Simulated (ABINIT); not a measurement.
CaO (P6_3/mmc), treated twice.

It takes space group P6_3/mmc (No. 194, hexagonal). Conventional cell: a = 3.992 Å, b = 3.992 Å, c = 4.785 Å, α = 90.00°, β = 90.00°, γ = 120.00°. Nearest to Ca lie 5 O at 2.30 to 2.39 Å. Nearest to O lie 5 Ca at 2.30 to 2.39 Å. Farther neighbours and most contacts between anions are not listed.

```
Ca O
1.0
     3.99198    0.00000    0.00000
    -1.99599    3.45715    0.00000
     0.00000    0.00000    4.78484
Ca O
2 2
Direct
  0.33333 0.66667 0.75000
  0.66667 0.33333 0.25000
  0.33333 0.66667 0.25000
  0.66667 0.33333 0.75000
```

The cell and positions are those that the Materials Project relaxed with its own functionals (PBE, PBE+U or r2SCAN), kept fixed. This is not the form that CaO usually takes at ambient conditions.

The first (ABINIT, G0W0 on LDA, norm-conserving files, 3×3×2 mesh, 59 bands, screening to 106.1 eV, Godby-Needs plasmon pole) moved the gap on the mesh from 3.02 eV to 4.54 eV.

What gap does the second give (ABINIT, evGW on LDA, norm-conserving files, 3×3×2 mesh, 59 bands, screening to 106.1 eV, Godby-Needs plasmon pole, carried to self-consistency)?

5.57 eV, that is +1.03 eV from the first. Updating W too weakens the screening and widens the gap further.

The 3×3×2 mesh is coarse for this cell, which bears on the long-range parts of exchange and screening.

In the updated screening the q = 0 part is built from Kohn-Sham bands under a rigid shift, the other q from the quasiparticle levels.

Measured cost of this study's runs, whether or not they are used above (ABINIT, LDA, CaO, 4 atoms, cutoff 36 Ha), all on 8 MPI ranks of Arm Neoverse V1, shared host:

| run | k-mesh | bands | screening cutoff | frequencies | runs | wall time |
| --- | --- | --- | --- | --- | --- | --- |
| SCF | 6×6×4 | – | – | – | 1 | 17 s |
| states at fixed density | 3×3×2 | 63 | – | – | 1 | 9.1 s |
| screening | 3×3×2 | 59 | 3.9 Ha | plasmon pole | 1 | 5.7 s |
| G0W0 self-energy | 3×3×2 | 59 | 3.9 Ha | plasmon pole | 1 | 2.7 s |
| screening, one cycle | 3×3×2 | 59 | 3.9 Ha | plasmon pole | 8 | 4 to 4.1 s each |
| evGW self-energy, one cycle | 3×3×2 | 59 | 3.9 Ha | plasmon pole | 4 | 16 s each |

Each time is that of one step. Some steps read the files of earlier runs, which need not all be listed here.

[Paths, hosts, dates, memory and timing lines, banners, echoed tables and standing remarks are left out of the program output.]

[Logs are printed without paths, hosts, clocks, repeated set-up lines and the standing remarks that a program may print on its own settings, such as how far it seeks lower states.]

[Runs of the session that timed out or met a known fault of the program may be left out.]

[Hosts, paths, dates, database ids (printed as entryN), source tags and the programs' standing remarks are cut or masked in the printed files.]

[G0W0 gaps are taken among the corrected bands and points alone; a level outside them can change the order at an edge.]

[Where the unnamed code stands beside ABINIT at settings called matched, ABINIT's density can come from a denser mesh and the files from another edition; pairs whose starting gaps differed by over 0.03 eV were left out, so agreement reads better than it is.]
